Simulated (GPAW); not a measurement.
# AlN: accuracy against cost in an optics calculation

Numerical settings are varied one series at a time, to find where the response of AlN stops changing and what that costs.

Calculated with GPAW 26.7.0; DFT, PBE, plane-wave PAW (GPAW data sets), scalar-relativistic, RPA, optical limit.

### 1. Starting point

Symmetry: F-43m, No. 216, cubic system. The conventional cell has a = 4.368 Å, b = 4.368 Å, c = 4.368 Å, α = 90.00°, β = 90.00°, γ = 90.00°. Al has 4 N at 1.89 Å nearest. Nearest to N lie 4 Al at 1.89 Å. Farther neighbours and most contacts between anions are not listed.

Structure file:

```
Al N
1.0
     0.00000    2.18399    2.18399
     2.18399    0.00000    2.18399
     2.18399    2.18399    0.00000
Al N
1 1
Direct
  0.00000 0.00000 0.00000
  0.25000 0.25000 0.25000
```

### 2. Ground state

The self-consistent density comes first; it also tells whether there is a gap, which decides the occupations and the need for a Drude term.

The input, gs.py:

```python
from ase import Atoms
from ase.dft.bandgap import bandgap
from gpaw import GPAW, PW, FermiDirac

atoms = Atoms(['Al', 'N'],
              cell=[[0.000000000000, 2.183993559600, 2.183993559600],
                    [2.183993559600, 0.000000000000, 2.183993559600],
                    [2.183993559600, 2.183993559600, 0.000000000000]],
              scaled_positions=[[0.000000000000, 0.000000000000, 0.000000000000],
                                [0.250000000000, 0.250000000000, 0.250000000000]],
              pbc=[True, True, True])
atoms.calc = GPAW(mode=PW(500), xc='PBE', kpts={'size': (9, 9, 9), 'gamma': True},
                  occupations=FermiDirac(0.05), maxiter=150, txt='gs.txt')
print('energy (eV)', atoms.get_potential_energy())
print('Fermi level (eV)', atoms.calc.get_fermi_level())
print('valence electrons', atoms.calc.get_number_of_electrons())
print('gap (eV)', bandgap(atoms.calc, output=None)[0])
print('direct gap (eV)', bandgap(atoms.calc, direct=True, output=None)[0])
atoms.calc.write('gs.gpw')
```

On the command line:

```
> OMP_NUM_THREADS=1 python gs.py
```

Numbers of over 12 decimals in the logs are rounded to 6 here.

Output:

```text
__  _  _
 | _ |_)|_||  |
 |__||  | ||/\| - 26.7.0

Versions:
  Python: 3.12.14
  ASE:    3.29.0
  Numpy:  2.5.5
  Scipy:  1.18.1
  Libxc:  7.0.0

Input parameters:
  mode=PW(ecut=500.0),
  kpts=MonkhorstPack(size=(9, 9, 9), gamma=True),
  maxiter=150,
  occupations=Occupations(name='fermi-dirac', width=0.05, fixmagmom=False),
  xc=XC(name='PBE')

Diagonalizing LCAO Hamiltonian
Converting LCAO to pw mode

           N
[...]
|          6 |        18.554 |     0.000 |
|          7 |        18.554 |     0.000 |

Gap: 3.463 eV
Transition (v -> c):
  (s=0, k=0, n=3, [0.00, 0.00, 0.00]) -> (s=0, k=30, n=4, [0.44, 0.44, 0.00])
Direct/indirect transitions are different
Direct gap: 4.111 eV
Transition at: (s=0, k=0, n=3, [0.00, 0.00, 0.00])

--- standard output ---
energy (eV) -14.211698
Fermi level (eV) 6.986134
valence electrons 8.0
gap (eV) 3.462880
direct gap (eV) 4.110783
[key lines of the parts left out:]
Converged in 8 steps
Free energy:     -14.211698
dipole moment: (-8.615108, -8.615108, -8.615108)  # |e|*Ang
```

Elapsed: 3.7 s, on 1 thread of Arm Neoverse V1, shared host; peak memory 0.14 GiB.

There is a gap, 3.46 eV on this mesh (points off the mesh can give less), so no carriers' term is needed.

### 3. Bands for the response

At the fixed density, many empty bands are solved on the mesh of the response, since the spectrum sums over them.

The input, nscf.py:

```python
from ase.dft.bandgap import bandgap
from gpaw import GPAW, FermiDirac

calc = GPAW('gs.gpw').fixed_density(kpts={'size': (14, 14, 14), 'gamma': True}, nbands=29, convergence={'bands': 23},
                                    occupations=FermiDirac(0.001), txt='nscf.txt')
print('gap (eV)', bandgap(calc, output=None)[0])
print('direct gap (eV)', bandgap(calc, direct=True, output=None)[0])
print('top band over the Fermi level (eV)', min(calc.get_eigenvalues(kpt=k)[22] for k in range(len(calc.get_ibz_k_points()))) - calc.get_fermi_level())
calc.write('full.gpw', mode='all')
```

On the command line:

```
> OMP_NUM_THREADS=1 python nscf.py
```

Output:

```text
Diagonalizing LCAO Hamiltonian
Converting LCAO to pw mode
convergence criteria:
- Maximum integral of absolute [eigenst]ate change: 4e-08 eV^2 / valence electron
maximum number of iterations: 150

SCF iterations
|iter     |      energy | eigst |  dens |
|iter:   1||             | +3.42 |       |
|iter:   2||             | +1.73 |       |
|iter:   3||             | -0.62 |       |
|iter:   4||             | -2.27 |       |
|iter:   5||             | -4.13 |       |
|iter:   6||             | -5.62 |       |
|iter:   7||             | -6.98 |       |
|iter:   8||             | -7.78c|       |
SCF steps: 8
  __  _  _
 | _ |_)|_||  |
 |__||  | ||/\| - 26.7.0

Versions:
  Python: 3.12.14
  ASE:    3.29.0
  Numpy:  2.5.5
  Scipy:  1.18.1
  Libxc:  7.0.0

Input parameters:
  mode=PW(ecut=500.0),
  convergence={'bands': 23},
  gpts=array([16, 16, 16]),
  kpts=MonkhorstPack(size=(14, 14, 14), gamma=True),
  maxiter=150,
  nbands=29,
  occupations=Occupations(name='fermi-dirac', width=0.001, fixmagmom=False),
  parallel={},
  xc=XC(name='PBE')

--- standard output ---
gap (eV) 3.278063
direct gap (eV) 4.110783
top band over the Fermi level (eV) 42.574033
```

Elapsed: 21 s, on 1 thread; peak memory 0.19 GiB.

### 4. Dielectric function, RPA

Transitions between filled and empty bands, summed over the zone, give the optical response, so mesh, band count and broadening shape it.

The induced potential is part of this response.

The input, df.py:

```python
from gpaw.response.df import DielectricFunction

df = DielectricFunction('full.gpw', frequencies={'type': 'nonlinear', 'domega0': 0.03, 'omega2': 8},
                        ecut=60,
                        eta=0.15,
                        nbands=23,
                        txt='df.txt')
for direction in ['x']:
    df.get_dielectric_function(xc='RPA', direction=direction, filename=f'df_{direction}.csv')
```

On the command line:

```
> OMP_NUM_THREADS=1 python df.py
```

Output:

```text
Using integrator: PointIntegrator
NonLinearFrequencyDescriptor(from 0.000 to 64.253 eV, 496 points)
Nonperiodic BCs:  [False False False]
Using integrator: PointIntegrator
NonLinearFrequencyDescriptor(from 0.000 to 64.253 eV, 496 points)
Nonperiodic BCs:  [False False False]

Calculating chi0 body with:
    Ground state adapter containing:
    Number of spins: 1
    Number of kpoints: 2744
    Number of irreducible kpoints: 104
    Number of completely occupied states: 4
    Number of partially occupied states: 4

    Linear response parametrization:
    q_c: [0.0, 0.0, 0.0]
[...]
Calculating chi0 optical extensions with:
    Ground state adapter containing:
    Number of spins: 1
    Number of kpoints: 2744
    Number of irreducible kpoints: 104
    Number of completely occupied states: 4
    Number of partially occupied states: 4

    Linear response parametrization:
    Number of frequency points: 496
    Planewave cutoff: 60.0
    Number of bands: 23
    Number of planewaves: 15
    Broadening (eta): 0.15
Integrating chi0 head and wings.

Symmetries of q_c:
    Direct symmetries (Uq -> q): 24
    Indirect symmetries (TUq -> q): 24
In total 48 allowed symmetries.

104 groups of equivalent kpoints. 96.209913% reduction.

Integral kind: spectral function wings
```

The job ended after 3.8 s (1 thread; peak memory 0.2 GiB).

Values under the direct gap are tails of Lorentzian lines. Table of Im ε, E ∥ x by photon energy; read off at these points:

```
photon energy (eV)  Im ε, E ∥ x
              0.00            0
              0.50      0.00800
              1.00       0.0166
              1.50       0.0263
              2.00       0.0384
              2.50       0.0545
              3.00       0.0785
              3.50        0.123
              4.00        0.295
              4.50        0.938
              5.00         1.47
              5.50         2.67
              6.00         3.82
              6.50         5.12
              7.00         6.09
              7.27         7.41
              7.50         6.54
              8.00         7.20
              8.50         4.11
              9.00         2.67
              9.50         3.55
             10.00         4.46
             10.50         3.57
             11.00         4.55
             11.50         3.84
             12.00         3.86
             12.50         4.31
             12.67         4.58
             13.00         4.35
             13.50         3.62
             14.00         2.88
             14.50         3.06
```

The most distinct maxima of the Im ε, E ∥ x lie at 7.27, 9.96, 11.03 and 12.67 eV, the highest at 7.27 eV. 

### 5. K-mesh of the sum at mesh points

A plain sum over mesh points converges slowly, because sharp features of the joint density of states are sampled at few places.

df.py: that of step 4 with these lines changed.

```diff
@@ -5,3 +5,3 @@
                         eta=0.15,
-                        nbands=23,
+                        nbands=17,
                         txt='df.txt')
```

Each run of this series follows a band step on its own mesh, and only the first axis is run.

```
k-mesh of the sum at mesh points  electronic dielectric constant ε∞, mean over x, y and z (by symmetry where fewer were run)  against the last (%)  curve against the last (%)   time  memory (GiB)
                           5×5×5                                                                                       4.698                 +6.21                        36.6  4.1 s           0.2
                           7×7×7                                                                                       4.465                 +0.92                        14.4  5.6 s          0.21
                           9×9×9                                                                                       4.428                 +0.11                        10.4  7.7 s          0.21
                        14×14×14                                                                                       4.424                 +0.00                         0.0   25 s           0.2
```

The curve's departure is the area between Im ε of a run and of the last, over the area under the last, as far as both reach. Times are for 1 thread of Arm Neoverse V1, shared host, the bands' step included.

The Im ε has structure finer than the step of the table below, so its rows give means over 0.5 eV, whole bins alone (the curve runs from 0 to 15.0 eV). Peaks (eV: height): 5×5×5 5.51: 5.47, 6.12: 12.5, 7.61: 9.88, 10.03: 5.07, 11.48: 5.45, 13.17: 7.71, 14.59: 4.69; 9×9×9 6.49: 6.66, 7.21: 7.40, 9.96: 5.44, 11.63: 4.70, 12.83: 4.48; 14×14×14 7.27: 7.41, 9.96: 4.50, 11.03: 4.59, 12.67: 4.59.

The runs together. Table of Im ε by photon energy; means over each step:

```
photon energy (eV)   5×5×5    9×9×9  14×14×14
               0.5  0.0101  0.00810   0.00802
               1.0  0.0210   0.0168    0.0166
               1.5  0.0341   0.0268    0.0264
               2.0  0.0515   0.0392    0.0385
               2.5  0.0777   0.0560    0.0548
               3.0   0.128   0.0825    0.0793
               3.5   0.299    0.141     0.126
               4.0    1.82    0.461     0.299
               4.5   0.824    0.525     0.828
               5.0   0.894     1.99      1.49
               5.5    3.88     2.41      2.74
               6.0    7.66     3.53      3.81
               6.5    4.05     5.74      5.10
               7.0    3.65     5.76      6.15
               7.5    8.96     7.06      6.83
               8.0    8.12     6.33      6.70
               8.5    2.44     4.15      4.17
               9.0    2.81     3.11      2.81
               9.5    3.20     3.22      3.68
              10.0    4.44     4.74      4.31
              10.5    3.87     3.64      3.56
              11.0    3.13     3.77      4.31
              11.5    4.88     4.42      4.03
              12.0    2.82     4.16      3.93
              12.5    2.94     3.90      4.35
              13.0    6.60     4.31      4.41
              13.5    3.52     4.12      3.69
              14.0    2.23     2.84      2.99
              14.5    4.19     3.17      3.05
```

From 7×7×7 on, the result stays within 1 % of the last run, at 22 % of its time. The curve still moves by 10 % between the last two runs.

### 6. Number of bands

Each empty band adds transitions at higher energy and a little to the static response.

df.py: that of step 5 with these lines changed.

```diff
@@ -5,3 +5,3 @@
                         eta=0.15,
-                        nbands=17,
+                        nbands=6,
                         txt='df.txt')
```

The other runs of the series differ from it in this setting alone.

```
number of bands  electronic dielectric constant ε∞, mean over x, y and z (by symmetry where fewer were run)  against the last (%)  time  memory (GiB)
        6 bands                                                                                       3.883                -12.23  24 s          0.21
        7 bands                                                                                       4.157                 -6.02  24 s          0.21
       10 bands                                                                                       4.394                 -0.68  24 s          0.21
       15 bands                                                                                       4.418                 -0.12  24 s          0.21
       23 bands                                                                                       4.424                 +0.00  25 s           0.2
```

Times are for 1 thread of Arm Neoverse V1, shared host, the bands' step included.

The runs together. Im ε against photon energy; read off at these points:

```
photon energy (eV)  6 bands  10 bands  23 bands
               0.0        0         0         0
               0.2  0.00304   0.00316   0.00317
               0.4  0.00612   0.00636   0.00637
               0.6  0.00926   0.00963   0.00965
               0.8   0.0125    0.0130    0.0130
               1.0   0.0159    0.0165    0.0166
               1.2   0.0195    0.0202    0.0203
               1.4   0.0233    0.0242    0.0242
               1.6   0.0275    0.0285    0.0285
               1.8   0.0320    0.0331    0.0332
               2.0   0.0370    0.0383    0.0384
               2.2   0.0426    0.0441    0.0442
               2.4   0.0490    0.0507    0.0508
               2.6   0.0565    0.0583    0.0585
               2.8   0.0653    0.0673    0.0675
               3.0   0.0760    0.0783    0.0785
               3.2   0.0895    0.0921    0.0924
               3.4    0.107     0.110     0.111
               3.6    0.133     0.137     0.137
               3.8    0.178     0.183     0.183
               4.0    0.286     0.294     0.295
               4.2    0.400     0.411     0.413
               4.4    0.651     0.670     0.674
               4.6    0.980      1.01      1.01
               4.8     1.02      1.05      1.06
               5.0     1.43      1.47      1.47
               5.2     1.97      2.01      2.02
               5.4     2.72      2.77      2.78
               5.6     2.61      2.64      2.66
               5.8     3.45      3.48      3.51
               6.0     3.76      3.80      3.82
               6.2     4.12      4.16      4.19
               6.4     4.75      4.79      4.82
               6.6     5.38      5.41      5.44
               6.8     5.33      5.34      5.37
```

From 10 bands on, the result stays within 1 % of the last run, at 96 % of its time.

### 7. Local-field cutoff

This series holds local fields. The dielectric matrix grows with this cutoff, and its cost grows faster.

The input, df.py:

```python
from gpaw.response.df import DielectricFunction

df = DielectricFunction('full.gpw', frequencies={'type': 'nonlinear', 'domega0': 0.03, 'omega2': 8},
                        ecut=10,
                        eta=0.15,
                        nbands=23,
                        txt='df.txt')
for direction in ['x']:
    df.get_dielectric_function(xc='RPA', direction=direction, filename=f'df_{direction}.csv')
```

The other runs of the series differ from it in this setting alone.

```
local-field cutoff  electronic dielectric constant ε∞, mean over x, y and z (by symmetry where fewer were run)  against the last (%)  main peak (eV)  curve against the last (%)  time  memory (GiB)
             10 eV                                                                                       4.733                 +9.86            8.01                        17.5  25 s          0.21
             20 eV                                                                                       4.733                 +9.86            8.01                        17.5  25 s          0.21
             40 eV                                                                                       4.424                 +2.67            7.29                         4.9  25 s          0.22
             60 eV                                                                                       4.424                 +2.67            7.29                         4.9  25 s           0.2
            100 eV                                                                                       4.319                 +0.24            8.04                         0.4  26 s          0.28
            150 eV                                                                                       4.309                 +0.00            8.04                         0.0  27 s          0.39
```

Times are for 1 thread of Arm Neoverse V1, shared host, the bands' step included.

The runs together. The Im ε by photon energy; read off at these points:

```
photon energy (eV)    10 eV    60 eV   150 eV
             0.000        0        0        0
             0.250  0.00430  0.00397  0.00367
             0.500  0.00867  0.00800  0.00740
             0.750   0.0132   0.0122   0.0113
             1.000   0.0179   0.0166   0.0153
             1.250   0.0230   0.0212   0.0196
             1.500   0.0285   0.0263   0.0243
             1.750   0.0346   0.0320   0.0295
             2.000   0.0414   0.0384   0.0353
             2.250   0.0493   0.0458   0.0420
             2.500   0.0586   0.0545   0.0498
             2.750   0.0698   0.0651   0.0594
             3.000   0.0839   0.0785   0.0713
             3.250    0.103   0.0965   0.0872
             3.500    0.129    0.123    0.110
             3.750    0.176    0.169    0.150
             4.000    0.299    0.295    0.259
             4.250    0.437    0.436    0.377
             4.500    0.922    0.938    0.798
             4.750     1.04     1.05    0.890
             5.000     1.49     1.47     1.25
             5.250     2.39     2.29     1.95
             5.500     2.79     2.67     2.32
             5.750     3.62     3.29     2.88
             6.000     4.08     3.82     3.32
             6.250     4.83     4.49     3.85
             6.500     5.56     5.12     4.46
             6.750     5.88     5.41     4.84
             7.000     6.67     6.09     5.38
             7.250     7.82     7.34     6.69
             7.500     7.01     6.54     6.36
             7.750     7.26     6.72     6.59
             8.000     7.88     7.20     7.30
             8.250     6.07     5.61     5.96
             8.500     4.59     4.11     4.43
             8.750     3.32     2.84     2.98
             9.000     3.32     2.67     2.70
             9.250     4.17     3.35     3.37
             9.500     4.20     3.55     3.53
             9.750     5.00     4.38     4.35
             9.820     5.05     4.47     4.47
            10.000     4.85     4.46     4.48
            10.250     4.03     3.69     3.75
            10.500     4.30     3.57     3.61
            10.750     4.69     3.65     3.65
            11.000     6.10     4.55     4.65
            11.250     6.09     4.49     4.70
            11.328     6.03     4.50     4.73
            11.500     5.11     3.84     4.04
            11.750     5.40     3.88     4.04
            12.000     5.35     3.86     3.99
            12.250     5.73     4.16     4.27
            12.500     5.71     4.31     4.37
            12.585     5.79     4.56     4.61
            12.668     5.51     4.59     4.62
            12.750     5.19     4.44     4.46
            13.000     4.75     4.35     4.35
            13.250     4.18     4.45     4.46
            13.500     3.35     3.62     3.63
            13.750     2.95     3.19     3.20
            14.000     2.78     2.88     2.90
            14.250     2.92     3.07     3.08
            14.500     2.69     3.06     3.07
            14.750     2.36     2.95     2.95
```

From 100 eV on, the result stays within 1 % of the last run, at 97 % of its time. The whole curve is within 5 % from 40 eV on. The first 2 runs hold no local fields at all, since the cutoff lies under the shortest reciprocal vector.

### 8. What came out

* k-mesh of the sum at mesh points: 7×7×7 (4.465, 5.6 s)
* number of bands: 10 bands (4.394, 24 s)
* local-field cutoff: 100 eV (4.319, 26 s)

**Reading.** Settings that hold the static response within 1 %: number of bands: 10 bands; local-field cutoff: 100 eV; k-mesh of the sum at mesh points: 7×7×7. The static response is most sensitive to the number of bands, where the cheapest run is off by 12.2 %. For the whole curve within 5 %: local-field cutoff: 40 eV. Converging each setting alone doesn't prove that they hold together. Convergence concerns the numerics only. Excitons and phonon-assisted transitions are missing; PBE gaps are as a rule too small, which pulls the onset down and ε∞ up. The sum runs over mesh points, so small or evenly spaced maxima can still be ripples of the mesh.

[Machine, clock and banner lines and Python warnings are left out of the logs.]

[Logs are printed without paths, hosts, clocks, repeated set-up lines and the standing remarks that a program may print on its own settings, such as how far it seeks lower states.]

[Hosts, paths, dates, database ids (printed as entryN), source tags and the programs' standing remarks are cut or masked in the printed files.]
